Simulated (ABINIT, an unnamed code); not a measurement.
## KHF2 (I4/mcm): G0W0 with ABINIT, start to end

Aim: the G0W0 gap of KHF2 (I4/mcm) on PBEsol, step by step.

Calculated with ABINIT 10.8.3; PBEsol and many-body steps on it, plane waves.

Most raw output is cut from this account.

## Step 1: Starting point

It takes space group I4/mcm (No. 140, tetragonal). Conventional cell: a = 5.670 Å, b = 5.670 Å, c = 6.810 Å, α = 90.00°, β = 90.00°, γ = 90.00°. Nearest to K lie 8 F at 2.77 Å. Nearest to H lie 2 F at 1.13 Å. Nearest to F lie 1 H at 1.13 Å and 4 K at 2.77 Å. Farther neighbours and most contacts between anions are not listed.

The cell and positions come from the Crystallography Open Database and are kept as given unless a step says otherwise.

## Step 2: Ground state

This step: ABINIT 10.8.3; DFT, PBEsol, plane waves, norm-conserving pseudopotentials.

The ground-state density comes first.

Contents of run.abi:

```
acell 3*1.0 Angstrom
rprim 
  -2.835000000000 2.835000000000 3.405000000000
  2.835000000000 -2.835000000000 3.405000000000
  2.835000000000 2.835000000000 -3.405000000000
ntypat 3
znucl 19 1 9
natom 8
typat 1 1 2 2 3 3 3 3
xred 
  0.250000000000 0.250000000000 -0.000000000000
  0.750000000000 0.750000000000 -0.000000000000
  0.500000000000 -0.000000000000 0.500000000000
  0.000000000000 0.500000000000 0.500000000000
  0.640800000000 0.140800000000 0.781600000000
  0.140800000000 0.359200000000 0.500000000000
  0.359200000000 0.859200000000 0.218400000000
  0.859200000000 0.640800000000 0.500000000000
pp_dirpath "pseudos"
pseudos "K.upf, H.upf, F.upf"
ecut 36
ngkpt 6 6 6
nshiftk 1
shiftk 0 0 0
kptopt 1
chksymbreak 0
nband 32
occopt 1
tolvrs 1e-10
nstep 60
prtwf 0
optforces 0
optstress 0
indata_prefix "in"
outdata_prefix "out"
tmpdata_prefix "tmp"
```

Launch:

```
OMP_NUM_THREADS=1 mpirun -n 4 abinit run.abi > log
```

Run time: 1.8 min. Hardware: 4 MPI ranks of Intel Xeon 6975P-C (Granite Rapids), shared host; peak memory 0.54 GiB; 7.2 min of CPU time.

This step gave:

| Property | Result |
| --- | --- |
| total energy | -4346.1301 eV |
| gap | 7.017 eV |
| k of the valence top | 0.5, 0.5, 0.5 |
| k of the conduction bottom | 0, 0, 0 |
| least direct gap | 7.072 eV |

The gap is indirect, with the least direct gap 0.05 eV higher.

## Step 3: Bands along the symmetry lines

Levels along a band path, at the cheap level, show where the edges lie and whether the meshes to come will hold them.

Edit run.abi of step 2 so:

```diff
@@ -21,14 +21,54 @@
 ecut 36
-ngkpt 6 6 6
-nshiftk 1
-shiftk 0 0 0
-kptopt 1
-chksymbreak 0
-nband 32
-occopt 1
-tolvrs 1e-10
-nstep 60
+iscf -2
+irdden 1
+kptopt 0
+nkpt 40
+kpt 
+  0.00000000 0.00000000 0.00000000
+  0.00000000 0.00000000 0.12500000
+  0.00000000 0.00000000 0.25000000
+  0.00000000 0.00000000 0.37500000
+  0.00000000 0.00000000 0.50000000
+  0.06250000 0.06250000 0.43750000
+  0.12500000 0.12500000 0.37500000
+  0.18750000 0.18750000 0.31250000
+  0.25000000 0.25000000 0.25000000
+  0.18750000 0.31250000 0.18750000
+  0.12500000 0.37500000 0.12500000
+  0.06250000 0.43750000 0.06250000
+  0.00000000 0.50000000 0.00000000
+  0.00000000 0.37500000 0.00000000
+  0.00000000 0.25000000 0.00000000
+  0.00000000 0.12500000 0.00000000
+  0.00000000 0.00000000 0.00000000
+  0.12500000 0.12500000 -0.12500000
+  0.25000000 0.25000000 -0.25000000
+  0.37500000 0.37500000 -0.37500000
+  0.50000000 0.50000000 -0.50000000
+  0.48082633 0.51917367 -0.48082633
+  0.46165266 0.53834734 -0.46165266
+  0.44247899 0.55752101 -0.44247899
+  0.42330532 0.57669468 -0.42330532
+  -0.42330532 0.42330532 0.42330532
+  -0.31747899 0.31747899 0.31747899
+  -0.21165266 0.21165266 0.21165266
+  -0.10582633 0.10582633 0.10582633
+  0.00000000 0.00000000 0.00000000
+  0.00000000 0.00000000 0.50000000
+  -0.08665266 0.08665266 0.50000000
+  -0.17330533 0.17330533 0.50000000
+  -0.25995799 0.25995799 0.50000000
+  -0.34661065 0.34661065 0.50000000
+  0.50000000 0.50000000 -0.34661065
+  0.50000000 0.50000000 -0.38495799
+  0.50000000 0.50000000 -0.42330533
+  0.50000000 0.50000000 -0.46165266
+  0.50000000 0.50000000 -0.50000000
+istwfk *1
+nband 31
+nbdbuf 2
+tolwfr 1e-08
+nstep 40
 prtwf 0
-optforces 0
-optstress 0
+prtvol 0
 indata_prefix "in"
```

The job ended after 63 s (4 MPI ranks; peak memory 0.5 GiB; 4.2 min of CPU time).

This step gave:

- gap: 7.017 eV
- k of the valence top: 0.5, 0.5, -0.5
- k of the conduction bottom: 0, 0, 0
- least direct gap: 7.072 eV

The gap is 7.017 eV, as in the run before at this level.

The electronic bands at the labelled points (eV, zero at the top of the highest filled band):

```csv
point,band 21,band 22,band 23,band 24,band 25,band 26,band 27,band 28
Γ,-0.26,-0.17,-0.17,-0.05,7.02,9.82,10.69,10.82
halfway,-0.37,-0.24,-0.17,-0.13,7.93,9.99,10.78,11.04
X,-0.25,-0.22,-0.20,-0.20,9.73,9.88,10.19,10.50
halfway,-0.26,-0.23,-0.23,-0.21,9.87,10.01,10.43,10.57
P,-0.32,-0.32,-0.22,-0.22,10.18,10.18,10.34,10.34
halfway,-0.32,-0.32,-0.24,-0.24,9.69,9.69,10.95,10.95
N,-0.33,-0.33,-0.25,-0.25,9.48,9.48,11.36,11.36
halfway,-0.29,-0.26,-0.24,-0.10,7.80,10.27,10.53,10.98
Γ,-0.26,-0.17,-0.17,-0.05,7.02,9.82,10.69,10.82
halfway,-0.26,-0.20,-0.20,-0.03,8.25,9.98,10.92,10.95
M,-0.26,-0.22,-0.22,0.00,9.53,10.13,10.59,10.99
halfway,-0.26,-0.23,-0.23,-0.01,9.55,10.16,10.57,11.02
S,-0.25,-0.25,-0.25,-0.03,9.57,10.22,10.53,11.09
jump to S0,-0.25,-0.25,-0.25,-0.03,9.57,10.22,10.53,11.09
halfway,-0.35,-0.26,-0.25,-0.22,8.28,10.12,11.00,11.12
Γ,-0.26,-0.17,-0.17,-0.05,7.02,9.82,10.69,10.82
jump to X,-0.25,-0.22,-0.20,-0.20,9.73,9.88,10.19,10.50
halfway,-0.35,-0.30,-0.23,-0.18,9.75,10.19,10.41,10.65
R,-0.29,-0.25,-0.24,-0.06,9.62,10.30,10.48,11.00
jump to G,-0.29,-0.25,-0.24,-0.06,9.62,10.30,10.48,11.00
halfway,-0.25,-0.25,-0.22,-0.02,9.56,10.18,10.56,11.04
M,-0.26,-0.22,-0.22,0.00,9.53,10.13,10.59,10.99
```

## Step 4: Empty states on the mesh, 2×2×2 mesh, 83 bands

The sums over transitions need many empty states on a uniform mesh; this step solves for them.

Contents of run.abi:

```
acell 3*1.0 Angstrom
rprim 
  -2.835000000000 2.835000000000 3.405000000000
  2.835000000000 -2.835000000000 3.405000000000
  2.835000000000 2.835000000000 -3.405000000000
ntypat 3
znucl 19 1 9
natom 8
typat 1 1 2 2 3 3 3 3
xred 
  0.250000000000 0.250000000000 -0.000000000000
  0.750000000000 0.750000000000 -0.000000000000
  0.500000000000 -0.000000000000 0.500000000000
  0.000000000000 0.500000000000 0.500000000000
  0.640800000000 0.140800000000 0.781600000000
  0.140800000000 0.359200000000 0.500000000000
  0.359200000000 0.859200000000 0.218400000000
  0.859200000000 0.640800000000 0.500000000000
pp_dirpath "pseudos"
pseudos "K.upf, H.upf, F.upf"
ecut 36
ngkpt 2 2 2
nshiftk 1
shiftk 0 0 0
kptopt 1
chksymbreak 0
iscf -2
irdden 1
istwfk *1
nband 83
nbdbuf 6
tolwfr 1e-09
nstep 60
prtvol 0
indata_prefix "in"
outdata_prefix "out"
tmpdata_prefix "tmp"
```

Elapsed: 21 s, on 4 MPI ranks; peak memory 0.42 GiB.

Numbers from this step:

```
gap                                                           : 7.017 eV
k of the valence top                                          : 0.5, 0.5, 0.5
k of the conduction bottom                                    : 0, 0, 0
least direct gap                                              : 7.072 eV
k points computed                                             : 4
lowest point of the top converged band, above the valence top : 34.97 eV
```

On this mesh the gap is 7.017 eV.

## Step 5: Screening, 2×2×2 mesh, 77 bands, screening to 98 eV

The RPA dielectric matrix is built and inverted for each q.

This step: RPA screening on PBEsol, plane waves, norm-conserving pseudopotentials.

Edit run.abi of step 4 so:

```diff
@@ -26,10 +26,11 @@
 chksymbreak 0
-iscf -2
-irdden 1
 istwfk *1
-nband 83
-nbdbuf 6
-tolwfr 1e-09
-nstep 60
-prtvol 0
+occopt 1
+irdwfk 1
+optdriver 3
+nband 77
+ecuteps 3.6
+inclvkb 2
+awtr 1
+symchi 1
 indata_prefix "in"
```

The job ended after 20 s (4 MPI ranks; peak memory 1 GiB).

This step gave:

| Item | Value |
| --- | --- |
| ε∞ with local fields, on this mesh, along the program's q direction | 1.831 |
| the same without local fields | 1.978 |
| plasma frequency | 24.59 eV |
| plane waves in the screening matrix | 241 |

Local fields lower ε∞ by 7 %. On a Γ-centred mesh this coarse the value itself is usually too large, while a short band sum pulls it down.

## Step 6: Self-energy, 2×2×2 mesh, 77 bands, screening to 98 eV

The self-energy is evaluated for the states that the input lists, and the levels follow from it, in one-shot runs by the linearised quasiparticle equation.

This step: G0W0 on PBEsol, plane waves, norm-conserving pseudopotentials.

Edit run.abi of step 5 so:

```diff
@@ -29,8 +29,17 @@
 irdwfk 1
-optdriver 3
+optdriver 4
 nband 77
+gwcalctyp 0
+ecutsigx 36
+symsigma 1
+nkptgw 2
+kptgw 
+  0.5000000000 0.5000000000 0.5000000000
+  0.0000000000 0.0000000000 0.0000000000
+bdgw 
+  22 26
+  22 26
 ecuteps 3.6
-inclvkb 2
-awtr 1
-symchi 1
+irdscr 1
+ppmodel 1
 indata_prefix "in"
```

The job ended after 7.1 s (4 MPI ranks; peak memory 0.78 GiB; 28 s of CPU time).

This step gave:

| Property | Result |
| --- | --- |
| G0W0 gap on the points computed | 11.08 eV |
| starting gap on the mesh | 7.017 eV |
| k of the valence top | 0, 0, 0 |
| k of the conduction bottom | 0, 0, 0 |
| Z at the valence top | 0.833 |
| Z at the conduction bottom | 0.911 |
| least direct G0W0 gap on the computed points | 11.08 eV |

The gap on the mesh goes from 7.02 eV to 11.08 eV, a correction of +4.06 eV.

Limits: finite bands, cutoff and mesh; coarse k mesh. v1 is the top filled band, c1 the lowest empty one. Levels before and after the correction, in eV, zero at the valence-band top of each column:

```csv
,conduction bottom,valence top
Kohn-Sham,7.02,0.00
G0W0,11.08,0.00
```

```csv
,level,energy (eV)
Kohn-Sham,Γ v3-v2,-0.165
Kohn-Sham,Γ v1,-0.055
Kohn-Sham,Γ c1,7.017
Kohn-Sham,Γ c2,9.816
G0W0,Γ v3-v2,0.000
G0W0,Γ v1,-0.085
G0W0,Γ c1,11.080
G0W0,Γ c2,15.111
```

## Step 7: Where the time went

Times are wall times on 4 MPI ranks of Intel Xeon 6975P-C (Granite Rapids), shared host, good to a factor of about two.

```csv
step,time,share,memory (GiB)
ground state,1.8 min,50 %,0.54
bands along the symmetry lines,63 s,28 %,0.5
empty states on the mesh,21 s,10 %,0.42
screening,20 s,9 %,1.0
self-energy,7.1 s,3 %,0.78
```

## Step 8: Outcome

```
PBEsol gap           : 7.02 eV, indirect
G0W0 gap on the mesh : 11.08 eV
GW settings          : 2×2×2 mesh, 77 bands, screening to 98 eV, Godby-Needs plasmon pole
known limits         : not at the basis limit; coarse k mesh
```

What this shows: G0W0 moves the gap on the mesh from 7.02 eV to 11.08 eV (+4.06 eV), with Z of 0.83 and 0.91 at the edges. Local fields lower the RPA ε∞ on this mesh from 1.98 to 1.83; a Γ-centred mesh this coarse tends to raise both, most where the direct gap is narrow, while a short band sum lowers them. Only 2 of the mesh's irreducible points were corrected, so a valley elsewhere could overtake. The dearest step here is «ground state». Bands and cutoff are finite, so the gap is not at the basis limit. The miss can reach some tenths of an eV and take either sign; the mesh is an error of its own. In the G0W0 run levels were corrected at 2 k points alone, so a gap called «on the mesh» is the least over those, and an edge elsewhere would be missed. The 2×2×2 mesh is coarse for this cell, which bears on the long-range parts of exchange and screening.

[Paths, hosts, dates, memory and timing lines, banners, echoed tables and standing remarks are left out of the program output.]

[Logs are printed without paths, hosts, clocks, repeated set-up lines and the standing remarks that a program may print on its own settings, such as how far it seeks lower states.]

[Runs of the session that timed out or met a known fault of the program may be left out.]

[Hosts, paths, dates, database ids (printed as entryN), source tags and the programs' standing remarks are cut or masked in the printed files.]

[G0W0 gaps are taken among the corrected bands and points alone; a level outside them can change the order at an edge.]

[Where the unnamed code stands beside ABINIT at settings called matched, ABINIT's density can come from a denser mesh and the files from another edition; pairs whose starting gaps differed by over 0.03 eV were left out, so agreement reads better than it is.]
